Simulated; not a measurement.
**DyAl3: unfolded bands**

Aim: the bands of DyAl3 unfolded onto the small cell's zone, to see what the superstructure does to them. Spin–orbit coupling is left out of the bands unless a step names it.

Calculated with an electronic-structure code; DFT, LDA+U, plane-wave PAW, default files, scalar-relativistic.

In doubt: a part-filled 4f shell, where there is one, can sit in one of many states, so energies may not be the lowest and differences between runs may mislead; derivatives with an open 4f shell can jump between states, which bears on forces and vibrations.

## (1) Set-up

Symmetry: Pm-3m, No. 221, cubic system. The conventional cell has a = 4.229 Å, b = 4.229 Å, c = 4.229 Å, α = 90.00°, β = 90.00°, γ = 90.00°. Nearest to Dy lie 12 Al at 2.99 Å. Nearest to Al lie 8 Al at 2.99 Å and 4 Dy at 2.99 Å. Farther neighbours are not listed.

## (2) Effective bands

The supercell folds the bands of 4 small cells together. Projecting each state on the small cell's wave vectors undoes that and gives the initial-state part of what angle-resolved photoemission maps, without matrix elements.

Contents of input.yaml:

```yaml
crystal:
  lattice:
    - [4.22854253, 0.0, 0.0]
    - [0.0, 4.22854253, 0.0]
    - [0.0, 0.0, 4.22854253]
  atoms:
    - { symbol: Dy, position: [0.0, 0.0, 0.0], spin: 5.0 }
    - { symbol: Al, position: [0.5, 0.5, 0.0] }
    - { symbol: Al, position: [0.5, 0.0, 0.5] }
    - { symbol: Al, position: [0.0, 0.5, 0.5] }
magnetization:
  spin_polarized: true
kpoints:
  mp_grid: { grid: [8, 8, 8] }
  band_path:
    path:
      - [[0.0, 0.0, 0.0], [0.0, 0.5, 0.0], [0.5, 0.5, 0.0], [0.0, 0.0, 0.0], [0.5, 0.5, 0.5], [0.0, 0.5, 0.0]]
      - [[0.5, 0.5, 0.5], [0.5, 0.5, 0.0]]
    npoints: 8
scf:
  occupations: { method: fermi_dirac, width: 0.05 }
  n_extra_bands: 10
hamiltonian:
  xc: lda
  pseudopotentials: { kind: paw }
  hubbard: [{ species: Dy, l: f, u_eff: 6 }]
output:
  forces: true
  stress: true
  dos:
    projected: true
    de: 0.05
    e_range: [-30, 12]
    nscf_kmesh: { grid: [12, 12, 12] }
  fatbands: true
  eigenstates:
    kpoints:
      - [0.0, 0.0, 0.0]
      - [0.0, 0.08333333, 0.0]
      - [0.0, 0.16666667, 0.0]
      - [0.0, 0.25, 0.0]
      - [0.0, 0.33333333, 0.0]
      - [0.0, 0.41666667, 0.0]
      # [... 44 more points ...]
      - [0.16666667, 0.0, 0.0]
      - [0.08333333, 0.0, 0.0]
    e_range: [-9.0, 4.0]
    unfold: { supercell_matrix: [[-1, 1, 1], [1, -1, 1], [1, 1, -1]] }
```

The run is started by

```console
> dft run input.yaml --threads 4 --pin off --max-ram 10240MiB --backend cpu --events-out ev --progress --plain --runs-dir out
```

Numbers of over 12 decimals in the logs are rounded to 6 here.

The program printed:

```text
Dy: projections on atomic orbitals take those of the free atom [Kr 4d10] 4f10 5s2 5p6 5d0 6s2, of charge +0.00 (hamiltonian.pseudopotentials.projection_atoms); the dataset's partial waves leave at most 3.1e-4 of an orbital's norm unspanned inside its sphere
Al: projections on atomic orbitals take those of the free atom [Ne] 3s2 3p1, of charge +0.00 (hamiltonian.pseudopotentials.projection_atoms); the dataset's partial waves leave at most 3.3e-8 of an orbital's norm unspanned inside its sphere
scf.n_extra_bands = 10 over 15 filled bands (N_el = 29.0): the run solves 25 bands
Engine: dft, x86_64-unknown-linux-gnu
Pseudopotentials: kind: paw
Pseudopotential: Dy, paw, valence charge 20, recommended cutoff 420 eV (normal), Dy.paw
Pseudopotential: Al, paw, valence charge 3, recommended cutoff 420 eV (normal), Al.paw
Functional definition: SPW92
  exchange = slater_x
  correlation = pw_c
Crystal: 4 atoms, lattice volume = 75.609 Å³
Basis set: ecut = 420 eV, 1419 PW (Γ)
Bands: 25, of which v1, the nominal top of the filled ones, is band 15 counted from 1 (14 counted from 0)
Symmetry: 48 space group operations
Space group: Pm-3m (ITA 221), of the structure as read, at distance tolerance 4.2e-5 Å
Magnetic group: BNS 221.92 (UNI 1594), of the structure as read, at distance tolerance 4.2e-5 Å
k-points: 35 of 512
Non-local potential: Dy, projectors of the file, l = 0: 3, l = 1: 2, l = 2: 2, l = 3: 3
Non-local potential: Al, projectors of the file, l = 0: 2, l = 1: 2, l = 2: 1
PAW form: soft (Blöchl's): semilocal exchange-correlation on the pseudo side does not see the compensation charge
PAW frozen core: Dy, regenerated for the run's functional, and the local potential with it (the file was generated under x = pbe(κ = 0.804, μ = 0.219515), c = pbe(β = 0.066725))
PAW frozen core: Al, regenerated for the run's functional, and the local potential with it (the file was generated under x = pbe(κ = 0.804, μ = 0.219515), c = pbe(β = 0.066725))
PAW one-centre angular grid: Dy, 590 points (default); XC on 64 Gauss nodes
PAW one-centre angular grid: Al, 110 points (default); XC on 64 Gauss nodes
Initial density: superposition of atomic densities (chi_scale 0.1, normalization cell, long waves kept (reshape's long-wave potential 0.00 eV rms))
Initial wavefunctions: pseudopotential atomic-orbital guess
Functional: x = slater, c = lda
SCF iter   1: F=—  HF=-11929.865181 eV  |F-HF|=—  |Δ(HF+E_count)|=         —  Δρ=5.53e-2 (↑1.64e-2 ↓5.53e-2)  dr2=2.10e0  dr2_m=4.81e-1  M=5.010 μB ∫|m|=5.080 μB  β_m=0.30  ethr=3.10e-3  ⟨swp⟩=6.0  Hψ=9081  notcnv=0  defer=9
preconditioner: auto → Kerker (q_TF=auto, 2.326 Å⁻¹)  [metal: Δε(μ)=0.059 eV  Ē_g=7.367 eV  σ=0.050 eV  W_gap=0.27  n_scr=18 (ndim 8)  ℏωp=19.6 eV  f_vac=0.000  D(μ)=1.09/eV (n_scr^D=6)]
spin=Collinear: Kerker preconditioning applied to the charge; magnetization (m = ρ↑ − ρ↓) channel mixes plain (no charge-response kernel on spin).
SCF iter   2: F=—  HF=-11929.754737 eV  |F-HF|=—  |Δ(HF+E_count)|=   1.10e-1  Δρ=4.29e-2 (↑1.27e-2 ↓4.29e-2)  dr2=1.07e0  dr2_m=3.69e-1  M=5.057 μB ∫|m|=5.132 μB  β_m=0.64  ethr=3.10e-3  ⟨swp⟩=2.0  Hψ=3048  notcnv=0
SCF iter   3: F=—  HF=-11930.151632 eV  |F-HF|=—  |Δ(HF+E_count)|=   3.97e-1  Δρ=1.01e-2 (↑1.01e-2 ↓5.43e-3)  dr2=1.62e-1  dr2_m=4.41e-3  M=5.118 μB ∫|m|=5.181 μB  β_m=0.56  ethr=3.10e-3  ⟨swp⟩=2.4  Hψ=3330  notcnv=0
SCF iter   4: F=—  HF=-11930.023713 eV  |F-HF|=—  |Δ(HF+E_count)|=   1.28e-1  Δρ=4.41e-3 (↑2.05e-3 ↓4.41e-3)  dr2=1.06e-2  dr2_m=4.96e-3  M=5.119 μB ∫|m|=5.186 μB  β_m=0.78  ethr=5.60e-4  ⟨swp⟩=3.0  Hψ=3880  notcnv=0
SCF iter   5: F=—  HF=-11930.038727 eV  |F-HF|=—  |Δ(HF+E_count)|=   1.50e-2  Δρ=9.58e-4 (↑9.26e-4 ↓9.58e-4)  dr2=4.48e-3  dr2_m=5.35e-6  M=5.110 μB ∫|m|=5.180 μB  β_m=0.89  ethr=3.64e-5  ⟨swp⟩=2.0  Hψ=3853  notcnv=0
SCF iter   6: F=—  HF=-11930.037223 eV  |F-HF|=—  |Δ(HF+E_count)|=   1.50e-3  Δρ=7.38e-4 (↑2.13e-4 ↓7.38e-4)  dr2=5.25e-4  dr2_m=1.19e-4  M=5.107 μB ∫|m|=5.178 μB  β_m=0.88  ethr=1.55e-5  ⟨swp⟩=2.8  Hψ=3326  notcnv=0
SCF iter   7: F=—  HF=-11930.037314 eV  |F-HF|=—  |Δ(HF+E_count)|=   9.07e-5  Δρ=4.08e-4 (↑7.43e-5 ↓4.08e-4)  dr2=9.42e-5  dr2_m=3.83e-5  M=5.106 μB ∫|m|=5.177 μB  β_m=0.94  ethr=1.81e-6  ⟨swp⟩=1.6  Hψ=1992  notcnv=0
Symmetry: 16 space group operations
k-points: 75 of 512
Initial density: handed on by an earlier stage of this run
SCF iter   1: F=—  HF=-11930.066915 eV  |F-HF|=—  |Δ(HF+E_count)|=         —  Δρ=1.76e-2 (↑2.08e-4 ↓1.76e-2)  dr2=3.33e-2  dr2_m=5.39e-2  M=5.108 μB ∫|m|=5.177 μB  ethr=3.45e-6  ⟨swp⟩=8.4  Hψ=24493  notcnv=0  defer=220
iteration 1: the SCF starts in the orbital order of the open f shells that the search before it chose, by its bands or by converging an SCF in each of two, with that order's moments; no other order was found more than 0.2 meV higher (one found slightly lower counts as degenerate)
preconditioner: auto → Kerker (q_TF=auto, 2.326 Å⁻¹)  [metal: Δε(μ)=0.053 eV  Ē_g=8.626 eV  σ=0.050 eV  W_gap=0.26  n_scr=18 (ndim 8)  ℏωp=19.6 eV  f_vac=0.000  D(μ)=1.17/eV (n_scr^D=6)]
spin=Collinear: Kerker preconditioning applied to the charge; magnetization (m = ρ↑ − ρ↓) channel mixes plain (no charge-response kernel on spin).
SCF iter   2: F=—  HF=-11930.073088 eV  |F-HF|=—  |Δ(HF+E_count)|=   6.17e-3  Δρ=6.44e-4 (↑6.44e-4 ↓4.01e-4)  dr2=2.33e-4  dr2_m=1.77e-5  M=5.107 μB ∫|m|=5.177 μB  β_m=0.30  ethr=3.45e-6  ⟨swp⟩=3.1  Hψ=11359  notcnv=0
SCF iter   3: F=—  HF=-11930.073017 eV  |F-HF|=—  |Δ(HF+E_count)|=   7.09e-5  Δρ=4.50e-4 (↑4.50e-4 ↓2.39e-4)  dr2=9.53e-5  dr2_m=1.04e-5  M=5.107 μB ∫|m|=5.177 μB  β_m=0.50  ethr=8.03e-7  ⟨swp⟩=2.0  Hψ=5619  notcnv=0
SCF iter   4: F=—  HF=-11930.072995 eV  |F-HF|=—  |Δ(HF+E_count)|=   2.23e-5  Δρ=1.34e-4 (↑1.34e-4 ↓8.73e-5)  dr2=1.01e-5  dr2_m=2.57e-6  M=5.107 μB ∫|m|=5.177 μB  β_m=0.56  ethr=3.29e-7  ⟨swp⟩=1.5  Hψ=3886  notcnv=0
SCF iter   5: F=—  HF=-11930.073001 eV  |F-HF|=—  |Δ(HF+E_count)|=   6.82e-6  Δρ=8.34e-5 (↑2.08e-5 ↓8.34e-5)  dr2=1.79e-6  dr2_m=1.22e-6  M=5.108 μB ∫|m|=5.178 μB  β_m=0.78  ethr=3.50e-8  ⟨swp⟩=2.1  Hψ=5404  notcnv=0
SCF iter   6: F=—  HF=-11930.073012 eV  |F-HF|=—  |Δ(HF+E_count)|=   1.09e-5  Δρ=2.17e-5 (↑5.96e-6 ↓2.17e-5)  dr2=8.92e-8  dr2_m=1.17e-7  M=5.108 μB ∫|m|=5.178 μB  β_m=0.89  ethr=3.45e-10  ⟨swp⟩=6.2  Hψ=21111  notcnv=0
SCF iter   7: F=-11930.073014 eV  HF=-11930.073014 eV  |F-HF|=1.21e-8  |Δ(HF+E_count)|=   1.63e-6  Δρ=3.03e-6 (↑2.07e-6 ↓3.03e-6)  dr2=1.92e-8  dr2_m=1.35e-9  M=5.108 μB ∫|m|=5.178 μB  ethr=3.07e-10  ⟨swp⟩=6.8  Hψ=17711  notcnv=0
SCF 1 converged in 7 iterations: F = -11930.073014 eV  dr2 = 1.92e-8
  greatest PAW one-centre occupation: 1.001 electrons in one spin orbital (limit 2), on the Dy atom at site 0 (counted from 0), in its partial waves of l = 0
NSCF: frozen V_eff on 50 k-points
NSCF: frozen V_eff on 196 k-points
[...]
SCF converged after 14 iterations (7 of them in the search for the orbital order of the open f shells)
Magnetization: 5.1075 μB (17.0538 up, 11.9462 down)
Absolute magnetization: 5.1762 μB (∫|ρ↑−ρ↓|, with the PAW one-centre terms)
Spin contamination: 0.0214 ħ² per cell (⟨S²⟩ above its minimum at these occupations)
Per-site moments (μB) at R_I (Å): [(5.068284, 1.233388), (-0.00551938, 1.233388), (-0.00551938, 1.233388), (-0.00788988, 1.233388)]
Free energy (F): -11930.073014 eV
Harris-Foulkes:  -11930.073014 eV  (|F-HF|=1.21e-8)
Internal energy: -11930.061157 eV  (E = F + TS)
E sigma→0 (E₀):  -11930.067085 eV
Entropy (-TS):   -0.011857 eV (-2.964 meV/atom)
Fermi energy:    10.118508 eV
--- Per-component energies (eV) ---
  E_band       = -44.964919
  E_kinetic    = 450.917411
  E_local      = -4132.964002  (includes V_loc(G=0)·N_el)
  E_nonlocal   = 781.411830
  E_hartree    = 1755.183208
  E_xc         = -306.356657
  E_vxc        = -306.620368  (∫ρ·V_xc dr)
  E_hubbard    = 0.178194  (on-site DFT+U / exact-exchange correction)
  E_vhub       = -26.619504  (the Hubbard potential's part of the band-sum identity)
  E_paw        = -8006.717707  (= ΣΔE_a)
  E_vpaw       = -321.459403  (= ΣTr[D̂ρ^β])
  E_aug_tail   = -0.000014  (compensation charges beyond the density's cutoff)
  E_ewald      = -2473.455091
  E_core_change = 1.741670  (= ΣΔE_core)
  E_smearing   = -0.011857  (= −TS)
  E_closure    = 0.000000  (closes the sum)
  Σ components = -11930.073014   (vs F -11930.073014, Δ=0.00e0)
--- Forces (eV/Å), atoms counted from 1 ---
  atom   1  Dy     0.00000000     0.00000000     0.00000000
  atom   2  Al     0.00000000     0.00000000     0.00000000
  atom   3  Al     0.00000000     0.00000000     0.00000000
  atom   4  Al     0.00000000     0.00000000     0.00000000
  max |Σ_I F_I| component: 5.42e-31 eV/Å
--- Stress (GPa, compression-positive) ---
       -3.741864      -0.000000       0.000000
        0.000000      -4.209933       0.000000
        0.000000       0.000000      -4.209933
  P = ⅓ Tr σ = -4.0539 GPa (-40.539 kbar)
--- Band table (eV; the first three rows and the last of 150) ---
  k-point 0 ↑: bands = [... 11 lower, 2.6513, 7.0628, 7.1104, 8.7832, 8.7832, 8.7862, 11.6093, 11.6093, ... 6 higher]
  k-point 1 ↑: bands = [... 11 lower, 2.6531, 6.4878, 7.2162, 8.7061, 8.7089, 9.0263, 11.5148, 11.5723, ... 6 higher]
  k-point 2 ↑: bands = [... 11 lower, 2.6577, 5.3056, 7.5524, 8.5070, 8.5220, 9.7194, 11.4362, 11.4677, ... 6 higher]
  k-point 74 ↓: bands = [... 11 lower, 8.1770, 8.1905, 11.4916, 11.6723, 11.6885, 11.6885, 12.0567, 12.0584, ... 6 higher]
Occupation matrices written to <dir>
```

Run time: 13 s. Hardware: 4 threads of AMD EPYC 9R14 (Zen 4), shared host; peak memory 0.89 GiB.

This step gave:

```yaml
free_energy: -11930.0730 eV
energy_at_zero_smearing: -11930.0671 eV
smearing_term_ts: 0.01186 eV
fermi_energy: 10.12 eV
magnetization: 5.108 μB
absolute_magnetization: 5.176 μB
site_moments: 5.068, -0.005519, -0.005519, -0.007890 μB
symmetry_operations: 16
pressure: -4.054 GPa
zero_of_energy: Fermi level
share_of_occupied_states_in_no_projected_shell: 0.0032 of the occupied states in the window
dos_at_the_fermi_level: 1.377 states/eV/cell
```

A(k,E), total, spin up over k along the path and E. Zero: Fermi level.

Values in eV⁻¹, 12 rows by 16 columns, each cell a mean:
```
0.03 0.12 0.14 0.11 0.15 0.16 0.33 0.43 0.07 0.03 0.41 0.13 0.21 0.54 0.10 0.23
0.35 0.50 0.98 1.07 0.05 0.19 0.54 0.10 0.23 0.25 0.13 0.16 0.08 0.53 1.00 0.98
0.01 0.04 0.17 0.04 0.36 0.32 0.04 0.06 0.08 0.06 0.11 0.01 0.01 0.26 0.51 0.04
0.01 0.01 0.15 0.05 0.34 0.30 0.24 0.06 0.02 0.04 0.15 0.01 0.02 0.09 0.10 0.10
0.10 0.06 0.08 0.78 1.25 0.73 0.16 0.11 0.09 0.05 0.14 0.12 0.08 0.22 0.70 0.88
0.01 0.04 0.03 0.05 0.08 0.38 0.01 0.02 0.01 0.03 0.02 0.64 0.85 1.00 0.76 0.16
0.02 0.00 0.02 0.53 0.15 0.20 0.06 0.01 0.04 0.05 0.07 0.12 0.21 0.23 0.02 0.42
0.01 0.01 0.21 0.11 0.15 0.09 0.18 0.05 0.01 0.01 0.05 0.10 0.33 0.07 0.01 0.03
0.01 0.02 0.38 0.01 0.01 0.20 0.33 0.04 0.00 0.00 0.01 0.38 0.33 0.01 0.03 0.01
0.01 0.04 0.28 0.01 0.01 0.02 0.25 0.02 0.01 0.01 0.13 0.30 0.06 0.08 0.04 0.01
0.51 0.77 0.52 0.53 0.54 0.56 0.67 0.85 0.51 0.51 0.86 0.57 0.56 0.61 0.60 0.54
1.24 1.67 1.24 1.22 1.24 1.23 1.23 1.70 1.24 1.27 1.68 1.22 1.22 1.20 1.22 1.21
```
Columns: k along the path (Å⁻¹) from 0 to 6.67 (not evenly spaced); rows upwards: E (eV) from -8.69 to 3.03.

A(k,E), total, spin dn over k along the path and E. Zero: Fermi level.

Values in eV⁻¹, 12 rows by 16 columns, each cell a mean:
```
0.22 0.63 0.88 0.38 0.24 0.34 0.52 0.45 0.22 0.18 0.42 0.19 0.18 0.67 0.37 0.33
1.33 1.12 1.44 2.12 1.15 1.12 1.29 1.14 1.30 1.29 1.17 1.20 1.16 1.32 1.87 2.04
0.07 0.19 0.34 0.08 0.43 0.42 0.20 0.11 0.10 0.09 0.17 0.04 0.04 0.38 0.44 0.12
0.02 0.01 0.16 0.08 0.32 0.36 0.37 0.05 0.03 0.05 0.17 0.01 0.02 0.11 0.25 0.12
0.11 0.07 0.09 0.79 1.36 0.75 0.05 0.10 0.10 0.05 0.15 0.21 0.18 0.55 1.15 0.95
0.02 0.02 0.02 0.08 0.05 0.32 0.02 0.03 0.01 0.03 0.01 0.52 0.71 0.75 0.33 0.31
0.02 0.01 0.03 0.52 0.17 0.19 0.12 0.01 0.04 0.05 0.09 0.14 0.19 0.17 0.02 0.31
0.42 0.44 0.76 0.52 0.56 0.53 0.62 0.51 0.40 0.40 0.49 0.59 0.89 0.54 0.45 0.45
0.03 0.04 0.27 0.03 0.04 0.24 0.37 0.08 0.03 0.03 0.04 0.46 0.32 0.04 0.04 0.03
0.00 0.04 0.22 0.01 0.01 0.02 0.26 0.01 0.00 0.00 0.12 0.27 0.05 0.07 0.03 0.01
0.00 0.33 0.02 0.00 0.00 0.03 0.16 0.33 0.00 0.00 0.35 0.01 0.01 0.05 0.04 0.00
0.03 0.45 0.03 0.00 0.03 0.02 0.01 0.44 0.02 0.09 0.30 0.00 0.00 0.00 0.03 0.00
```
Columns: k along the path (Å⁻¹) from 0 to 6.67 (not evenly spaced); rows upwards: E (eV) from -8.69 to 3.03.

The electronic bands at the labelled points (eV, zero at the Fermi level; # counts the bands kept):

| point | up #12 | up #13 | up #14 | up #15 | down #7 | down #8 | down #9 | down #10 |
| --- | --- | --- | --- | --- | --- | --- | --- | --- |
| Γ | -1.32 | -1.32 | 1.50 | 1.50 | -1.33 | -1.32 | 1.26 | 1.67 |
| halfway | -1.59 | -0.39 | 1.33 | 1.36 | -1.52 | -0.31 | 1.07 | 1.35 |
| X | -1.77 | 0.22 | 1.44 | 1.44 | -1.57 | 0.33 | 1.02 | 1.24 |
| halfway | -1.45 | -0.14 | 0.99 | 1.32 | -1.33 | 0.08 | 0.87 | 1.24 |
| M | -0.79 | -0.75 | 1.21 | 1.36 | -0.57 | -0.56 | 0.94 | 1.29 |
| halfway | -1.45 | -0.06 | 0.06 | 1.15 | -1.37 | -0.04 | 0.31 | 1.09 |
| Γ | -1.32 | -1.32 | 1.50 | 1.50 | -1.33 | -1.32 | 1.26 | 1.67 |
| halfway | -1.31 | -1.27 | 1.05 | 2.22 | -1.13 | -1.10 | 1.01 | 1.33 |
| R | -2.09 | -2.09 | -2.07 | 1.26 | -1.93 | -1.93 | -1.92 | 1.38 |
| halfway | -2.06 | -2.01 | -0.03 | 2.71 | -1.90 | -1.87 | 0.04 | 1.37 |
| X | -1.77 | 0.22 | 1.44 | 1.44 | -1.57 | 0.33 | 1.02 | 1.24 |
| jump to R | -2.09 | -2.09 | -2.07 | 1.26 | -1.93 | -1.93 | -1.92 | 1.38 |
| halfway | -1.97 | -1.56 | -1.55 | 2.41 | -2.01 | -1.40 | -1.40 | 1.36 |
| M | -0.79 | -0.75 | 1.21 | 1.36 | -0.57 | -0.56 | 0.94 | 1.29 |

Of the projections kept (Dy s, Dy d, Dy f, Al s, Al p, not projected), the largest for each band there; the rest of the weight can lie on other orbitals:

| point | up #12 | up #13 | up #14 | up #15 | down #7 | down #8 | down #9 | down #10 |
| --- | --- | --- | --- | --- | --- | --- | --- | --- |
| Γ | Al p 0.98 | Al p 0.98 | Dy d 0.95 | Dy d 0.95 | Al p 0.94 | Al p 0.94 | Dy f 0.98 | Dy f 0.96 |
| X | Dy d 0.72 | Al s 0.99 | Al p 0.94 | Al p 0.94 | Dy d 0.70 | Al s 0.97 | Dy f 0.58 | Dy f 0.50 |
| M | Dy d 0.61 | Dy d 0.61 | Al p 0.95 | Al p 0.57 | Dy d 0.58 | Dy d 0.58 | Al p 0.72 | Dy f 0.95 |
| Γ | Al p 0.98 | Al p 0.98 | Dy d 0.95 | Dy d 0.95 | Al p 0.94 | Al p 0.94 | Dy f 0.98 | Dy f 0.96 |
| R | Al p 0.95 | Al p 0.95 | Al p 0.95 | Dy s 0.97 | Al p 0.93 | Al p 0.93 | Al p 0.93 | Dy f 1.00 |
| X | Dy d 0.72 | Al s 0.99 | Al p 0.94 | Al p 0.94 | Dy d 0.70 | Al s 0.97 | Dy f 0.58 | Dy f 0.50 |

Peaks of A(k,E) at the labelled points: for each region the eleven nearest the zero at most, each over 6 % of that point's highest, and the highest may be left out; weight and spread sum the levels within three half widths or 0.3 eV, so near peaks share levels. Peaks of the spectral function, the first 40 of 60 rows:

| point | weight on | E (eV) | A (1/eV) | weight near the peak | rms spread of levels (eV) |
| --- | --- | --- | --- | --- | --- |
| Γ | total | -8.45 | 3.65 | 1.008 | 0.126 |
| Γ | total | -8.19 | 2.618 | 1.017 | 0.137 |
| Γ | total | -7.45 | 3.061 | 0.486 | 0 |
| Γ | total | -4.55 | 3.001 | 0.478 | 0 |
| Γ | total | -1.33 | 1.547 | 0.244 | 0.003 |
| Γ | total | 1.25 | 1.579 | 0.495 | 0.122 |
| Γ | total | 1.51 | 2.53 | 1.213 | 0.153 |
| Γ | total | 1.57 | 2.487 | 0.988 | 0.075 |
| Γ | total | 1.67 | 4.037 | 1.606 | 0.16 |
| Γ | total | 1.91 | 4.194 | 1.417 | 0.143 |
| Γ | total | 2.03 | 2.277 | 0.872 | 0.058 |
| X | total | -8.45 | 3.631 | 1 | 0.125 |
| X | total | -8.19 | 2.528 | 0.994 | 0.137 |
| X | total | -7.45 | 3.172 | 0.504 | 0 |
| X | total | -4.55 | 3.18 | 0.505 | 0 |
| X | total | -3.03 | 4.097 | 1.314 | 0.072 |
| X | total | -2.89 | 4.604 | 1.314 | 0.072 |
| X | total | -1.33 | 12.16 | 1.918 | 0.003 |
| X | total | 1.25 | 2.073 | 1.093 | 0.105 |
| X | total | 1.51 | 6.714 | 2.275 | 0.129 |
| X | total | 1.67 | 6.395 | 3.132 | 0.173 |
| X | total | 1.91 | 7.34 | 2.195 | 0.135 |
| U | total | -1.65 | 5.329 | 2.887 | 0.104 |
| U | total | -1.47 | 10.04 | 2.887 | 0.104 |
| U | total | -0.05 | 7.714 | 1.291 | 0.019 |
| U | total | 1.09 | 0.814 | 0.136 | 0.03 |
| U | total | 1.39 | 1.861 | 0.551 | 0.132 |
| U | total | 1.61 | 1.912 | 0.978 | 0.175 |
| U | total | 1.73 | 1.921 | 0.709 | 0.107 |
| U | total | 1.85 | 1.81 | 0.925 | 0.185 |
| U | total | 2.11 | 1.503 | 0.455 | 0.123 |
| K | total | -1.65 | 5.329 | 2.887 | 0.104 |
| K | total | -1.47 | 10.04 | 2.887 | 0.104 |
| K | total | -0.05 | 7.714 | 1.291 | 0.019 |
| K | total | 1.09 | 0.814 | 0.136 | 0.03 |
| K | total | 1.39 | 1.861 | 0.551 | 0.132 |
| K | total | 1.61 | 1.912 | 0.978 | 0.175 |
| K | total | 1.73 | 1.921 | 0.709 | 0.107 |
| K | total | 1.85 | 1.81 | 0.925 | 0.185 |
| K | total | 2.11 | 1.503 | 0.455 | 0.123 |

The DOS has structure finer than the step of the table below, so its rows give means over 2 eV, whole bins alone (the curve runs from -25.0 to 4.67 eV). Peaks (eV: height): total -23.4: 14.5, -21.9: 19.6, -8.4: 19.6, -7.4: 18.5; Dy 4f -8.4: 19.1, -8.2: 10.1, -7.4: 17.4, 1.6: 9.40; Al 3p -21.9: 0.530, -1.8: 2.34, 1.0: 1.13, 3.7: 1.13; Dy 5d -1.6: 1.43, 1.0: 0.780, 3.5: 1.41, 3.7: 1.35; Al 3s -7.3: 0.400, -4.8: 0.867, 1.0: 0.385, 3.6: 0.521.

* holds the states left over by the projection beside any projected weight of its own. Table of DOS by E, zero at the Fermi level; means over each step; 7 of 8 lines; values in states/eV/cell:

| E (eV) | total | Dy 4f | Al 3p | Dy 5d | Al 3s | Dy 6s | Dy 6p* |
| --- | --- | --- | --- | --- | --- | --- | --- |
| -24 | 1.50 | 4.8e-5 | 0.0346 | 0.00219 | 0.00591 | 5.9e-4 | 0 |
| -22 | 1.50 | 2.5e-5 | 0.0418 | 0.00259 | 0.00741 | 7.6e-4 | 0 |
| -20 | 0 | 0 | 0 | 0 | 0 | 0 | 0 |
| -18 | 0 | 0 | 0 | 0 | 0 | 0 | 0 |
| -16 | 0 | 0 | 0 | 0 | 0 | 0 | 0 |
| -14 | 0 | 0 | 0 | 0 | 0 | 0 | 0 |
| -12 | 0 | 0 | 0 | 0 | 0 | 0 | 0 |
| -10 | 0.0361 | 7.0e-5 | 0.00509 | 3.5e-4 | 0.0168 | 0.0136 | 1.8e-4 |
| -8 | 4.14 | 3.49 | 0.233 | 0.0671 | 0.247 | 0.0798 | 0.0240 |
| -6 | 1.02 | 0.0255 | 0.393 | 0.217 | 0.309 | 0.0560 | 0.0190 |
| -4 | 2.35 | 0.975 | 0.505 | 0.391 | 0.422 | 0.0269 | 0.0267 |
| -2 | 2.30 | 0.0102 | 1.33 | 0.755 | 0.132 | 0.0333 | 0.0403 |
| 0 | 1.52 | 0.0899 | 0.663 | 0.546 | 0.154 | 0.0232 | 0.0395 |
| 2 | 4.65 | 2.38 | 0.811 | 0.839 | 0.320 | 0.160 | 0.141 |

(Part 1 of 2 ends here.)

[Logs are printed without paths, hosts, clocks, repeated set-up lines and the standing remarks that a program may print on its own settings, such as how far it seeks lower states.]

[Hosts, paths, dates, database ids (printed as entryN), source tags and the programs' standing remarks are cut or masked in the printed files.]

[Maps of the electrostatic potential energy from the program leave out the sawtooth potential of an applied field or a dipole correction, so their vacuum need not be flat; work functions include it.]
